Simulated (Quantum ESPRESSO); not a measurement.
## Carriers in BAs

Aim: where do the bands of BAs have their extrema, how heavy are electrons and holes, and what Seebeck coefficient follows?

Main program and level: Quantum ESPRESSO 7.5; DFT LDA, scalar-relativistic, plane waves, PseudoDojo norm-conserving pseudopotentials.

**Measured values to reproduce.**

“Basic Physical Properties of Cubic Boron Arsenide” (2019, arxiv:1911.11281) reports for BAs, zinc blende, by UV-visible absorption (single crystal grown by chemical vapor transport, 300 K): band gap (indirect optical gap from absorption edge) 1.82 eV [room-temperature optical absorption edge, not a zero-temperature fundamental gap].

## 1. The starting structure

It takes space group F-43m (No. 216, cubic). The conventional cell has a = 4.777 Å, b = 4.777 Å, c = 4.777 Å, α = 90.00°, β = 90.00°, γ = 90.00°. Nearest to B lie 4 As at 2.07 Å. Nearest to As lie 4 B at 2.07 Å. Farther neighbours are not listed.

## 2. A first look on a coarse mesh

A coarse mesh with broad smearing shows cheaply whether there is a gap and how far the cell is from rest. The later settings follow from it.

File probe.in:

```
 &control
    calculation='scf',
    prefix='x',
    outdir='./tmp',
    pseudo_dir='./pseudo',
    tprnfor=.true.,
    tstress=.true.,
    verbosity='high',
 /
 &system
    ibrav=0,
    nat=2,
    ntyp=2,
    ecutwfc=80.0,
    occupations='smearing',
    smearing='gaussian',
    degauss=0.01,
 /
 &electrons
    conv_thr=1.0d-07,
    mixing_beta=0.7,
    electron_maxstep=100,
 /
ATOMIC_SPECIES
 B      10.8100  B.upf
 As     74.9216  As.upf
CELL_PARAMETERS angstrom
     0.000000000    2.388500000    2.388500000
     2.388500000    0.000000000    2.388500000
     2.388500000    2.388500000    0.000000000
ATOMIC_POSITIONS crystal
 B      0.000000000   0.000000000   0.000000000
 As     0.750000000   0.750000000   0.750000000
K_POINTS automatic
 6 6 6 0 0 0
```

Command:

```
> OMP_NUM_THREADS=1 mpirun -n 8 pw.x -nk 8 -in probe.in > probe.out
```

The program printed:

```text
Program PWSCF v.7.5

     This program is part of the open-source Quantum ESPRESSO suite
     for quantum simulation of materials; please cite
         "P. Giannozzi et al., J. Phys.:Condens. Matter 21 395502 (2009);
         "P. Giannozzi et al., J. Phys.:Condens. Matter 29 465901 (2017);
         "P. Giannozzi et al., J. Chem. Phys. 152 154105 (2020);
     in publications or presentations arising from this work. More details at

     Message from routine setup:
     using ibrav=0 with symmetry is DISCOURAGED, use correct ibrav instead

     G-vector sticks info
     --------------------
     sticks:   dense  smooth     PW     G-vecs:    dense   smooth      PW
     Sum         913     913    265                17933    17933    2891

     Using Slab Decomposition

     bravais-lattice index     =            0
     lattice parameter (alat)  =       6.3832  a.u.
     unit-cell volume          =     183.9087 (a.u.)^3
     number of atoms/cell      =            2
     number of atomic types    =            2
     number of electrons       =        18.00
     number of Kohn-Sham states=           13
     kinetic-energy cutoff     =      80.0000  Ry
     charge density cutoff     =     320.0000  Ry
     scf convergence threshold =      1.0E-07
     mixing beta               =       0.7000
     number of iterations used =            8  plain     mixing
     Exchange-correlation= SLA  PW   NOGX NOGC
                           (   1   4   0   0   0   0   0)

     celldm(1)=   6.383210  celldm(2)=   0.000000  celldm(3)=   0.000000
     celldm(4)=   0.000000  celldm(5)=   0.000000  celldm(6)=   0.000000

     crystal axes: (cart. coord. in units of alat)
               a(1) = (   0.000000   0.707107   0.707107 )
               a(2) = (   0.707107   0.000000   0.707107 )
               a(3) = (   0.707107   0.707107   0.000000 )

     reciprocal axes: (cart. coord. in units 2 pi/alat)
               b(1) = ( -0.707107  0.707107  0.707107 )
               b(2) = (  0.707107 -0.707107  0.707107 )
               b(3) = (  0.707107  0.707107 -0.707107 )

     PseudoPot. # 1 for B  read from file:
     ./pseudo/B.upf
     Pseudo is Norm-conserving + core correction, Zval =  3.0
     Using radial grid of 1498 points,  4 beta functions with:
                l(1) =   0
                l(2) =   0
                l(3) =   1
                l(4) =   1

     PseudoPot. # 2 for As read from file:
     ./pseudo/As.upf
     Pseudo is Norm-conserving + core correction, Zval = 15.0
     Using radial grid of 1326 points,  6 beta functions with:
                l(1) =   0
                l(2) =   0
                l(3) =   1
                l(4) =   1
                l(5) =   2
                l(6) =   2

     atomic species   valence    mass     pseudopotential
     B                 3.00    10.81000     B ( 1.00)
     As               15.00    74.92160     As( 1.00)

     24 Sym. Ops. (no inversion) found

                                    s                        frac. trans.

      isym =  1     identity

 cryst.   s( 1) = (     1          0          0      )
                  (     0          1          0      )
                  (     0          0          1      )

 cart.    s( 1) = (  1.0000000 -0.0000000  0.0000000 )
                  ( -0.0000000  1.0000000  0.0000000 )
                  ( -0.0000000  0.0000000  1.0000000 )

      isym =  2     180 deg rotation - cart. axis [0,0,1]

 cryst.   s( 2) = (     0          1         -1      )
                  (     1          0         -1      )
                  (     0          0         -1      )

 cart.    s( 2) = ( -1.0000000  0.0000000  0.0000000 )
                  (  0.0000000 -1.0000000  0.0000000 )
                  (  0.0000000 -0.0000000  1.0000000 )

      isym =  3     180 deg rotation - cart. axis [0,1,0]

 cryst.   s( 3) = (     0         -1          1      )
                  (     0         -1          0      )
                  (     1         -1          0      )

 cart.    s( 3) = ( -1.0000000 -0.0000000 -0.0000000 )
                  (  0.0000000  1.0000000 -0.0000000 )
                  (  0.0000000  0.0000000 -1.0000000 )

      isym =  4     180 deg rotation - cart. axis [1,0,0]

 cryst.   s( 4) = (    -1          0          0      )
                  (    -1          0          1      )
                  (    -1          1          0      )

 cart.    s( 4) = (  1.0000000  0.0000000 -0.0000000 )
                  ( -0.0000000 -1.0000000 -0.0000000 )
                  ( -0.0000000 -0.0000000 -1.0000000 )

      isym =  5     120 deg rotation - cart. axis [-1,-1,-1]

 cryst.   s( 5) = (     0          0          1      )
[...]
cart.    s( 5) = (  0.0000000  1.0000000 -0.0000000 )
[...]
isym =  6     120 deg rotation - cart. axis [-1,1,1]

 cryst.   s( 6) = (     1         -1          0      )
[...]
cart.    s( 6) = ( -0.0000000 -1.0000000 -0.0000000 )
[...]
isym =  7     120 deg rotation - cart. axis [1,1,-1]

 cryst.   s( 7) = (    -1          1          0      )
[...]
cart.    s( 7) = ( -0.0000000  1.0000000  0.0000000 )
[...]
isym =  8     120 deg rotation - cart. axis [1,-1,1]

 cryst.   s( 8) = (     0          0         -1      )
[...]
cart.    s( 8) = (  0.0000000 -1.0000000  0.0000000 )
[...]
isym =  9     120 deg rotation - cart. axis [1,1,1]

 cryst.   s( 9) = (     0          1          0      )
[...]
cart.    s( 9) = ( -0.0000000  0.0000000  1.0000000 )
[...]
isym = 10     120 deg rotation - cart. axis [-1,1,-1]

 cryst.   s(10) = (    -1          0          1      )
[...]
cart.    s(10) = (  0.0000000 -0.0000000  1.0000000 )
[...]
isym = 11     120 deg rotation - cart. axis [1,-1,-1]

 cryst.   s(11) = (     1          0         -1      )
[...]
cart.    s(11) = (  0.0000000  0.0000000 -1.0000000 )
[...]
isym = 12     120 deg rotation - cart. axis [-1,-1,1]

 cryst.   s(12) = (     0         -1          0      )
[...]
cart.    s(12) = ( -0.0000000 -0.0000000 -1.0000000 )
[...]
isym = 13     inv. 180 deg rotation - cart. axis [1,1,0]

 cryst.   s(13) = (     1          0         -1      )
[...]
cart.    s(13) = (  0.0000000 -1.0000000  0.0000000 )
[...]
1.0000   0.0000   0.0000   0.0000   0.0000

          k = 0.2357 0.0000-0.0000 (  2213 PWs)   bands (ev):

   -24.8938 -24.8886 -24.8886 -24.8723 -24.8694  -3.7259   8.7985   9.3591
     9.3591  13.2756  16.6730  16.6730  16.6757

     occupation numbers
     1.0000   1.0000   1.0000   1.0000   1.0000   1.0000   1.0000   1.0000
     1.0000   0.0000   0.0000   0.0000   0.0000

          k = 0.3536 0.1179-0.1179 (  2224 PWs)   bands (ev):

   -24.8931 -24.8855 -24.8852 -24.8726 -24.8680  -2.7213   5.6161   8.4456
     8.5573  13.7613  16.3299  17.4792  17.7675

     occupation numbers
     1.0000   1.0000   1.0000   1.0000   1.0000   1.0000   1.0000   1.0000
     1.0000   0.0000   0.0000   0.0000   0.0000

          k =-0.2357-0.4714 0.4714 (  2231 PWs)   bands (ev):

   -24.8902 -24.8852 -24.8840 -24.8707 -24.8678  -1.3176   2.9057   7.4225
     8.4838  14.0735  16.5793  17.4224  19.2872

     occupation numbers
     1.0000   1.0000   1.0000   1.0000   1.0000   1.0000   1.0000   1.0000
     1.0000   0.0000   0.0000   0.0000   0.0000

          k =-0.1179-0.3536 0.3536 (  2218 PWs)   bands (ev):

   -24.8888 -24.8866 -24.8851 -24.8700 -24.8690  -1.7523   3.6284   7.0291
     9.1397  14.5682  16.6687  16.7406  19.6187

     occupation numbers
     1.0000   1.0000   1.0000   1.0000   1.0000   1.0000   1.0000   1.0000
     1.0000   0.0000   0.0000   0.0000   0.0000

          k = 0.0000-0.2357 0.2357 (  2215 PWs)   bands (ev):

[...]
occupation numbers
[...]
k = 0.4714 0.0000-0.0000 (  2233 PWs)   bands (ev):

[...]
occupation numbers
[...]
k =-0.1179-0.5893 0.5893 (  2222 PWs)   bands (ev):

[...]
occupation numbers
[...]
k =-0.0000-0.4714 0.4714 (  2231 PWs)   bands (ev):

[...]
occupation numbers
[...]
k =-0.7071 0.0000 0.0000 (  2232 PWs)   bands (ev):

   -24.8976 -24.8769 -24.8768 -24.8768 -24.8650  -0.2151   2.6505   6.9962
     6.9962  12.4116  12.5067  22.3192  22.3192

     occupation numbers
     1.0000   1.0000   1.0000   1.0000   1.0000   1.0000   1.0000   1.0000
     1.0000   0.0000   0.0000   0.0000   0.0000

          k =-0.2357-0.4714 0.7071 (  2231 PWs)   bands (ev):

   -24.8918 -24.8846 -24.8810 -24.8730 -24.8675  -1.5527   4.3654   6.1999
     7.8550  14.8071  16.2145  16.9073  20.0539

     occupation numbers
     1.0000   1.0000   1.0000   1.0000   1.0000   1.0000   1.0000   1.0000
     1.0000   0.0000   0.0000   0.0000   0.0000

          k =-0.1179-0.3536 0.5893 (  2236 PWs)   bands (ev):

   -24.8890 -24.8860 -24.8793 -24.8723 -24.8682  -0.5529   3.1042   5.6600
     7.2042  15.3531  16.2807  18.4540  19.9260

     occupation numbers
     1.0000   1.0000   1.0000   1.0000   1.0000   1.0000   1.0000   1.0000
     1.0000   0.0000   0.0000   0.0000   0.0000

          k =-0.7071 0.2357 0.0000 (  2224 PWs)   bands (ev):

   -24.8926 -24.8818 -24.8771 -24.8745 -24.8669  -0.0983   2.9881   5.9135
     6.1046  14.8347  14.9758  19.6959  19.8632

     occupation numbers
     1.0000   1.0000   1.0000   1.0000   1.0000   1.0000   1.0000   1.0000
     1.0000   0.0000   0.0000   0.0000   0.0000

     the Fermi energy is    11.6830 ev

!    total energy              =    -217.86875489 Ry
     estimated scf accuracy    <          2.2E-09 Ry
     smearing contrib. (-TS)   =      -0.00000000 Ry
     internal energy E=F+TS    =    -217.86875489 Ry

     The total energy is F=E-TS. E is the sum of the following terms:
     one-electron contribution =    -102.81733467 Ry
     hartree contribution      =      61.03736725 Ry
     xc contribution           =     -49.24666472 Ry
     ewald contribution        =    -126.84212275 Ry

     convergence has been achieved in   6 iterations

     Forces acting on atoms (cartesian axes, Ry/au):

     atom    1 type  1   force =     0.00000000    0.00000000    0.00000000
     atom    2 type  2   force =    -0.00000000   -0.00000000    0.00000000
     The non-local contrib.  to forces
     atom    1 type  1   force =     0.00000000    0.00000000   -0.00000000
     atom    2 type  2   force =    -0.00000000   -0.00000000   -0.00000000
     The ionic contribution  to forces
     atom    1 type  1   force =    -0.00000000   -0.00000000   -0.00000000
     atom    2 type  2   force =    -0.00000000   -0.00000000   -0.00000000
     The local contribution  to forces
     atom    1 type  1   force =     0.00000000   -0.00000000    0.00000000
     atom    2 type  2   force =     0.00000000    0.00000000    0.00000000
     The core correction contribution to forces
     atom    1 type  1   force =    -0.00000000   -0.00000000    0.00000000
     atom    2 type  2   force =     0.00000000    0.00000000   -0.00000000
     The Hubbard contrib.    to forces
     atom    1 type  1   force =     0.00000000    0.00000000    0.00000000
     atom    2 type  2   force =     0.00000000    0.00000000    0.00000000
     The SCF correction term to forces
     atom    1 type  1   force =    -0.00000000   -0.00000000   -0.00000000
     atom    2 type  2   force =    -0.00000000   -0.00000000   -0.00000000

     Total force =     0.000000     Total SCF correction =     0.000000

     Computing stress (Cartesian axis) and pressure

          total   stress  (Ry/bohr**3)                   (kbar)     P=      -41.48
  -0.00028198   0.00000000   0.00000000          -41.48        0.00        0.00
   0.00000000  -0.00028198   0.00000000            0.00      -41.48        0.00
   0.00000000   0.00000000  -0.00028198            0.00        0.00      -41.48

     kinetic stress (kbar)  83353.45     -0.00     -0.00
                               -0.00  83353.45      0.00
                               -0.00      0.00  83353.45

     local   stress (kbar)   2022.61      0.00      0.00
                                0.00   2022.61      0.00
                                0.00      0.00   2022.61

     nonloc. stress (kbar) -58611.65      0.00     -0.00
                                0.00 -58611.65     -0.00
                               -0.00     -0.00 -58611.65

     hartree stress (kbar)  16274.21     -0.00      0.00
                               -0.00  16274.21     -0.00
                                0.00     -0.00  16274.21

     exc-cor stress (kbar)  11479.89      0.00      0.00
                                0.00  11479.89      0.00
                                0.00      0.00  11479.89

     corecor stress (kbar) -20740.46     -0.00     -0.00
                               -0.00 -20740.46     -0.00
                               -0.00     -0.00 -20740.46

     ewald   stress (kbar) -33819.53      0.00      0.00
                                0.00 -33819.53      0.00
                                0.00      0.00 -33819.53

     hubbard stress (kbar)      0.00      0.00      0.00
                                0.00      0.00      0.00
                                0.00      0.00      0.00

     DFT-D   stress (kbar)      0.00      0.00      0.00
[...]
XDM     stress (kbar)      0.00      0.00      0.00
[...]
dft-nl  stress (kbar)      0.00      0.00      0.00
                                0.00      0.00      0.00
                                0.00      0.00      0.00

     TS-vdW  stress (kbar)      0.00      0.00      0.00
                                0.00      0.00      0.00
                                0.00      0.00      0.00

     MDB     stress (kbar)      0.00      0.00      0.00
                                0.00      0.00      0.00
                                0.00      0.00      0.00

     3D-RISM stress (kbar)      0.00      0.00      0.00
                                0.00      0.00      0.00
                                0.00      0.00      0.00

     Writing all to output data dir ./tmp/x.save/ :
     XML data file, charge density, pseudopotentials, collected wavefunctions

   JOB DONE.
```

Elapsed: 1.8 s, on 8 MPI ranks of Arm Neoverse V1, shared host; peak memory 0.08 GiB; 13 s of CPU time.

A gap read on the k-mesh alone can miss the band edges.

Numbers from this step:

| Item | Value |
| --- | --- |
| free energy | -2964.2554 eV |
| energy per atom | -1482.1277 eV |
| volume per atom | 13.63 Å³ |
| pressure | -4.148 GPa |
| gap on the ground-state mesh | 1.239 eV |

The cell starts stretched (-4.1 GPa), and the mesh shows a gap of 1.24 eV.

(Continued in part 2 of 4.)

[Launcher and loader lines and one remark on files are left out of these logs.]

[Logs are printed without paths, hosts, clocks, repeated set-up lines and the standing remarks that a program may print on its own settings, such as how far it seeks lower states.]

[Hosts, paths, dates, database ids (printed as entryN), source tags and the programs' standing remarks are cut or masked in the printed files.]
